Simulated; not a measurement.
**Collinear magnetic orders of CrPdO2**

A self-consistent run ends on one state, which hangs on the start. Several orders of CrPdO2 are therefore started and their energies compared.

Method: PBE with U = 3.5 eV on Cr d; plane-wave spin-polarised DFT, collinear, default PAW files, self-consistent single point.

**Measured values to reproduce.**

“Magnetic structure of the conductive triangular-lattice antiferromagnet PdCrO2” (2014, arxiv:1403.2804) reports for PdCrO2, delafossite, by single-crystal neutron diffraction, magnetic refinement (NaCl-flux-grown single crystal, zero field, 2 K): moment (ordered moment per Cr, 120-degree structure models (3) and (4)) 2.2 μB [model-dependent refined moment; no uncertainty given; coplanar and non-coplanar models …].

Report form: the programs' logs are mostly left out.

In doubt: couplings from runs with rigid moments are approximate, which bears on exchange couplings and what follows from them.

## (1) The structure

Symmetry: R-3m, No. 166, trigonal system. Conventional cell: a = 2.944 Å, b = 2.944 Å, c = 18.058 Å, α = 90.00°, β = 90.00°, γ = 120.00°. Cr has 6 O at 1.97 Å nearest. Nearest to Pd lie 2 O at 2.01 Å. Nearest to O lie 3 Cr at 1.97 Å and 1 Pd at 2.01 Å. Farther neighbours and most contacts between anions are not listed.

As a file:

```cif
data_structure
_symmetry_space_group_name_H-M 'P 1'
_symmetry_Int_Tables_number 1
_cell_length_a 6.2548
_cell_length_b 6.2548
_cell_length_c 6.2548
_cell_angle_alpha 27.224
_cell_angle_beta 27.224
_cell_angle_gamma 27.224
_cell_volume 45.18
loop_
_atom_site_label
_atom_site_type_symbol
_atom_site_fract_x
_atom_site_fract_y
_atom_site_fract_z
_atom_site_occupancy
Cr1 Cr 0.50000 0.50000 0.50000 1
Pd2 Pd 0.00000 0.00000 0.00000 1
O3 O 0.88867 0.88867 0.88867 1
O4 O 0.11133 0.11133 0.11133 1
```

## (2) Order 1, typed as ferro +

A self-consistent run from these starting moments shows which magnetic state they lead to.

All moments start parallel, the simplest order.

input.yaml

```yaml
crystal:
  lattice:
    - [1.4720562901, 0.8498920953, 6.0193976397]
    - [-1.4720562901, 0.8498920953, 6.0193976397]
    - [0.0, -1.6997841907, 6.0193976397]
  atoms:
    - { symbol: Cr, position: [0.5, 0.5, 0.5], spin: 3.0 }
    - { symbol: Pd, position: [0.0, 0.0, 0.0] }
    - { symbol: O, position: [0.88867409, 0.88867409, 0.88867409] }
    - { symbol: O, position: [0.11132591, 0.11132591, 0.11132591] }
magnetization:
  spin_polarized: true
kpoints:
  mp_grid: { grid: [10, 10, 10] }
hamiltonian:
  xc: pbe
  hubbard: { sites: [{ species: Cr, l: d, u_eff: 3.5 }] }
scf:
  occupations: { method: fermi_dirac, width: 0.02 }
checkpoint:
  write: ground.run
  compress: false
  write_wavefunctions: false
  write_every: 100000
```

On the command line:

```
$ dft run input.yaml --threads 2 --pin off --max-ram 5120MiB --backend cpu --events-out ev --progress --plain --runs-dir out
```

It took 12 s on 2 threads of Arm Neoverse V2, shared host; peak memory 0.53 GiB.

Site moment by atom:

```csv
atom,site moment (μB)
Cr1,2.45
Pd2,-0.09
O3,-0.04
O4,-0.04
```

The run ends ferromagnetic, with moments up to 2.45 μB.

## (3) Run 2 (antiferro q=(0,0,1/2) +−)

Wavevectors q are in fractions of the reciprocal vectors of the first cell as typed.

Now an order with opposed moments, at the same cutoff and smearing.

The shells start from the occupation matrices of the lowest run so far, in the hope that the orders share one orbital state.

This order needs a doubled cell of 8 atoms.

input.yaml

```yaml
crystal:
  lattice:
    - [1.4720562901, 0.8498920953, 6.0193976397]
    - [-1.4720562901, 0.8498920953, 6.0193976397]
    - [0.0, -3.3995683814, 12.0387952794]
  atoms:
    - { symbol: Cr, position: [0.5, 0.5, 0.25], spin: 3.0 }
    - { symbol: Cr, position: [0.5, 0.5, 0.75], spin: -3.0 }
    - { symbol: Pd, position: [0.0, 0.0, 0.0] }
    - { symbol: Pd, position: [0.0, 0.0, 0.5] }
    - { symbol: O, position: [0.88867409, 0.88867409, 0.444337045] }
    - { symbol: O, position: [0.88867409, 0.88867409, 0.944337045] }
    - { symbol: O, position: [0.11132591, 0.11132591, 0.055662955] }
    - { symbol: O, position: [0.11132591, 0.11132591, 0.555662955] }
magnetization:
  spin_polarized: true
kpoints:
  mp_grid: { grid: [10, 10, 5] }
hamiltonian:
  xc: pbe
  hubbard:
    occupation_matrices:
      a0_more:
        matrix:
          - [0.9804, 0.0, 0.0, 0.0, 0.0]
          - [0.0, 0.5705, 0.0, 0.0, -0.3039]
          - [0.0, 0.0, 0.5705, -0.3039, 0.0]
          - [0.0, 0.0, -0.3039, 0.7554, 0.0]
          - [0.0, -0.3039, 0.0, 0.0, 0.7554]
      a0_less:
        matrix:
          - [0.0775, 0.0, 0.0, 0.0, 0.0]
          - [0.0, 0.1803, 0.0, 0.0, 0.0744]
          - [0.0, 0.0, 0.1803, 0.0744, 0.0]
          - [0.0, 0.0, 0.0744, 0.145, 0.0]
          - [0.0, 0.0744, 0.0, 0.0, 0.145]
    sites:
      - { site: 0, l: d, u_eff: 3.5, starting_ns: [{ spin: up, occupation_matrix: a0_more }, { spin: down, occupation_matrix: a0_less }] }
      - { site: 1, l: d, u_eff: 3.5, starting_ns: [{ spin: up, occupation_matrix: a0_less }, { spin: down, occupation_matrix: a0_more }] }
scf:
  occupations: { method: fermi_dirac, width: 0.02 }
  lower_state_search: "off"
checkpoint:
  write: ground.run
  compress: false
  write_wavefunctions: false
  write_every: 100000
output:
  write_density: true
  write_potential: true
  elf: true
  volumetric_format: npy
```

Run time: 47 s. Hardware: 2 threads; peak memory 1.2 GiB.

Site moment by atom:

```csv
atom,site moment (μB)
Cr1,2.41
Cr2,-2.41
Pd3,0.00
Pd4,0.00
O5,-0.01
O6,0.01
O7,-0.01
O8,0.01
```

The run ends antiferromagnetic, with moments up to 2.41 μB, 0.0859 meV an atom below the first run in free energy.

## (4) Run 3 (antiferro q=(0,1/2,1/2) +−)

To compare like with like, the orbital state of the lowest run so far is carried over.

The cell is doubled to 8 atoms to hold this order.

This run holds the same structure in another cell (b 6.255 → 12.510 Å, c 12.510 → 12.158 Å, α 27.2 → 13.6°, β 27.2 → 23.8°).

input.yaml

```yaml
crystal:
  lattice:
    - [1.4720562901, 0.8498920953, 6.0193976397]
    - [-2.9441125802, 1.6997841906, 12.0387952794]
    - [-1.4720562901, -0.8498920954, 12.0387952794]
  atoms:
    - { symbol: Cr, position: [0.5, 0.0, 0.5], spin: 3.0 }
    - { symbol: Cr, position: [0.5, 0.5, 0.5], spin: -3.0 }
    - { symbol: Pd, position: [0.0, 0.0, 0.0] }
    - { symbol: Pd, position: [0.0, 0.5, 0.0] }
    - { symbol: O, position: [0.88867409, 0.0, 0.88867409] }
    - { symbol: O, position: [0.88867409, 0.5, 0.88867409] }
    - { symbol: O, position: [0.11132591, 0.0, 0.11132591] }
    - { symbol: O, position: [0.11132591, 0.5, 0.11132591] }
magnetization:
  spin_polarized: true
kpoints:
  mp_grid: { grid: [10, 5, 10] }
hamiltonian:
  xc: pbe
  hubbard:
    occupation_matrices:
      a0_more:
        matrix:
          - [0.9784, 0.0, -0.0038, -0.0039, 0.0]
          - [0.0, 0.5685, 0.0, 0.0, -0.3105]
          - [-0.0038, 0.0, 0.5715, -0.3043, 0.0]
          - [-0.0039, 0.0, -0.3043, 0.7524, 0.0]
          - [0.0, -0.3105, 0.0, 0.0, 0.7406]
      a0_less:
        matrix:
          - [0.081, 0.0, 0.0003, -0.0022, 0.0]
          - [0.0, 0.19, 0.0, 0.0, 0.0793]
          - [0.0003, 0.0, 0.1848, 0.0762, 0.0]
          - [-0.0022, 0.0, 0.0762, 0.1449, 0.0]
          - [0.0, 0.0793, 0.0, 0.0, 0.1455]
    sites:
      - { site: 0, l: d, u_eff: 3.5, starting_ns: [{ spin: up, occupation_matrix: a0_more }, { spin: down, occupation_matrix: a0_less }] }
      - { site: 1, l: d, u_eff: 3.5, starting_ns: [{ spin: up, occupation_matrix: a0_less }, { spin: down, occupation_matrix: a0_more }] }
scf:
  occupations: { method: fermi_dirac, width: 0.02 }
  lower_state_search: "off"
checkpoint:
  write: ground.run
  compress: false
  write_wavefunctions: false
  write_every: 100000
```

It took 64 s on 2 threads; peak memory 1.9 GiB; 2.1 min of CPU time.

Site moment by atom:

```csv
atom,site moment (μB)
Cr1,2.42
Cr2,-2.42
Pd3,-0.01
Pd4,0.01
O5,0.01
O6,-0.01
O7,0.01
O8,-0.01
```

The run ends antiferromagnetic, with moments up to 2.42 μB, 0.367 meV an atom above the first run in free energy.

## (5) Start 4: antiferro q=(1/2,1/2,1/2) +−

To compare like with like, the orbital state of the lowest run so far is carried over.

The cell is doubled to 8 atoms to hold this order.

This run holds the same structure in another cell (a 6.255 → 12.510 Å, b 12.510 → 12.158 Å, α 13.6 → 13.9°, β 23.8 → 13.6°, γ 27.2 → 13.6°).

input.yaml, the sections that differ from step 4:

```yaml
crystal:
  lattice:
    - [2.9441125802, 1.6997841906, 12.0387952794]
    - [0.0, 1.6997841906, 12.0387952794]
    - [1.4720562901, -0.8498920954, 12.0387952794]
  atoms:
    - { symbol: Cr, position: [0.75, 0.5, 0.5], spin: 3.0 }
    - { symbol: Cr, position: [0.25, 0.5, 0.5], spin: -3.0 }
    - { symbol: Pd, position: [0.0, 0.0, 0.0] }
    - { symbol: Pd, position: [0.5, 0.0, 0.0] }
    - { symbol: O, position: [0.555662955, 0.88867409, 0.88867409] }
    - { symbol: O, position: [0.055662955, 0.88867409, 0.88867409] }
    - { symbol: O, position: [0.944337045, 0.11132591, 0.11132591] }
    - { symbol: O, position: [0.444337045, 0.11132591, 0.11132591] }
kpoints:
  mp_grid: { grid: [5, 10, 10] }
# magnetization, hamiltonian, scf, checkpoint: as in step 4
```

Wall time 44 s (2 threads); peak memory 1.2 GiB; 88 s of CPU time.

The run ends antiferromagnetic, with moments up to 2.44 μB, 0.976 meV an atom above the first run in free energy.

## (6) Order 5, typed as ferro +

The same order again, its shells started from the orbital state of the lowest run.

input.yaml

```yaml
crystal:
  lattice:
    - [1.4720562901, 0.8498920953, 6.0193976397]
    - [-1.4720562901, 0.8498920953, 6.0193976397]
    - [0.0, -1.6997841907, 6.0193976397]
  atoms:
    - { symbol: Cr, position: [0.5, 0.5, 0.5], spin: 3.0 }
    - { symbol: Pd, position: [0.0, 0.0, 0.0] }
    - { symbol: O, position: [0.88867409, 0.88867409, 0.88867409] }
    - { symbol: O, position: [0.11132591, 0.11132591, 0.11132591] }
magnetization:
  spin_polarized: true
kpoints:
  mp_grid: { grid: [10, 10, 10] }
hamiltonian:
  xc: pbe
  hubbard:
    occupation_matrices:
      a0_more:
        matrix:
          - [0.9784, 0.0, -0.0038, -0.0039, 0.0]
          - [0.0, 0.5685, 0.0, 0.0, -0.3105]
          - [-0.0038, 0.0, 0.5715, -0.3043, 0.0]
          - [-0.0039, 0.0, -0.3043, 0.7524, 0.0]
          - [0.0, -0.3105, 0.0, 0.0, 0.7406]
      a0_less:
        matrix:
          - [0.081, 0.0, 0.0003, -0.0022, 0.0]
          - [0.0, 0.19, 0.0, 0.0, 0.0793]
          - [0.0003, 0.0, 0.1848, 0.0762, 0.0]
          - [-0.0022, 0.0, 0.0762, 0.1449, 0.0]
          - [0.0, 0.0793, 0.0, 0.0, 0.1455]
    sites:
      - { site: 0, l: d, u_eff: 3.5, starting_ns: [{ spin: up, occupation_matrix: a0_more }, { spin: down, occupation_matrix: a0_less }] }
scf:
  occupations: { method: fermi_dirac, width: 0.02 }
  lower_state_search: "off"
checkpoint:
  write: ground.run
  compress: false
  write_wavefunctions: false
  write_every: 100000
```

Wall time 35 s (2 threads); peak memory 0.82 GiB; 68 s of CPU time.

The run ends ferromagnetic, with moments up to 2.45 μB.

It ends on the same state as the earlier run of this order.

## (7) Ranking

Lowest of the starts tried; no proof of the ground state. Ranking, by row:

```csv
typed order,final state,order kept,energy over the lowest (meV an atom),energy (meV a magnetic atom),largest moment (μB),net moment (μB a cell),atoms
"antiferro q=(0,0,1/2) +-",antiferromagnetic,yes,0,0,2.412,0,8
ferro +,ferromagnetic,yes,0.086,0.343,2.446,2.831,4
"antiferro q=(0,1/2,1/2) +-",antiferromagnetic,yes,0.453,1.811,2.415,0,8
"antiferro q=(1/2,1/2,1/2) +-",antiferromagnetic,yes,1.062,4.246,2.443,0,8
```

## (8) Against a Heisenberg model

Couplings from a run on the lowest state (rigid moments), the nearest shells, then any above a tenth of the largest J:

```csv
pair,distance (Å),mean J (meV),range within the shell (meV)
Cr–Cr,2.94,0.174,0.31
Cr–Cr,5.10,0.00320,0.016
Cr–Cr,5.89,-0.107,0.020
Cr–Cr,6.25,0.140,0
Cr–Cr,6.91,-0.110,0.024
Cr–Cr,7.51,0.0250,0.012
Cr–Cr,7.79,0.0477,0.019
Cr–Cr,8.59,-0.0113,0
```

With E = −Σ J e·e over ordered pairs, summed pair by pair out to 11.78 Å, the orders cost (meV a magnetic atom):

```csv
typed order,self-consistent,from the couplings
"antiferro q=(0,0,1/2) +-",0.0,0.0
ferro +,0.3,-1.1
"antiferro q=(0,1/2,1/2) +-",1.8,3.2
"antiferro q=(1/2,1/2,1/2) +-",4.2,-0.3
```

## (9) Results

```json
{
 "lowest state found": "antiferromagnetic (typed antiferro q=(0,0,1/2) +−)",
 "largest site moment in that state": "2.41 μB",
 "net moment a cell in that state": "0 μB",
 "next state": "ferromagnetic, 0.343 meV a magnetic atom higher"
}
```

**Reading.** Of the runs that finished, the antiferromagnetic state from the start «antiferro q=(0,0,1/2) +−» lies lowest, with moments up to 2.41 μB, 0.34 meV a magnetic atom below the next, a ferromagnetic state. The two lowest states lie so close that the mesh, the functional or spin–orbit coupling could swap them. The moments on Cr change by no more than 2 % between the orders, so they keep their size. A coupling run on the lowest state with moments reads a negative rotation (-2.9 meV a cell at q = (0.08, 0.08, 0.17) of its cell, a point of a coarse mesh), so another order, collinear or not, may lie lower; for orders in the ranking the self-consistent energies outweigh this reading. The couplings rank the orders otherwise than the self-consistent runs; why was not tested. The smearing matters: by the energies extrapolated to zero width, «ferro +» would come first. These are free energies at a smearing of 0.02 eV; extrapolated to zero width the step to the next state is -0.198 meV a magnetic atom.

What this leaves open: Only free energies at a smearing of 0.02 eV are compared; with states at the Fermi level the differences shift at zero width. Only 4 distinct end states were reached, which is no proof of the ground state: further patterns and wavevectors are not in the ranking. Computed site moments are spin alone, inside a sphere; measured ones hold the orbital part as well. The cell is a computed entry of a database, at its computed volume; whether it is the phase that this substance takes at low temperature was not checked, so the results belong to this structure alone. The program's own search for lower states was off in the run that this rests on. This state has no gap, for one spin at least. Whether the real crystal is a metal was not checked: correlation or a distortion that this level or cell lacks can open a gap in such compounds, and a U can create order in a metal.

Comparison with the measured values:

```
        quantity  measured  PBE with U = 3.5 eV on Cr d
moment (Cr) (μB)       2.2                2.41 (+9.7 %)
```

Measured values from arxiv:1403.2804 (2014).

**Verdict.** The moment is off by +9.7 %. No cell relaxation is part of this session.

[Logs and program files are shortened in this print: banners, set-up blocks, solver, clock and traceback lines can be left out without a mark of their own.]

[Logs are printed without paths, hosts, clocks, repeated set-up lines and the standing remarks that a program may print on its own settings, such as how far it seeks lower states.]

[Hosts, paths, dates, database ids (printed as entryN), source tags and the programs' standing remarks are cut or masked in the printed files.]

[Where a cell is said to come from a database of computed structures, the database is the Materials Project.]
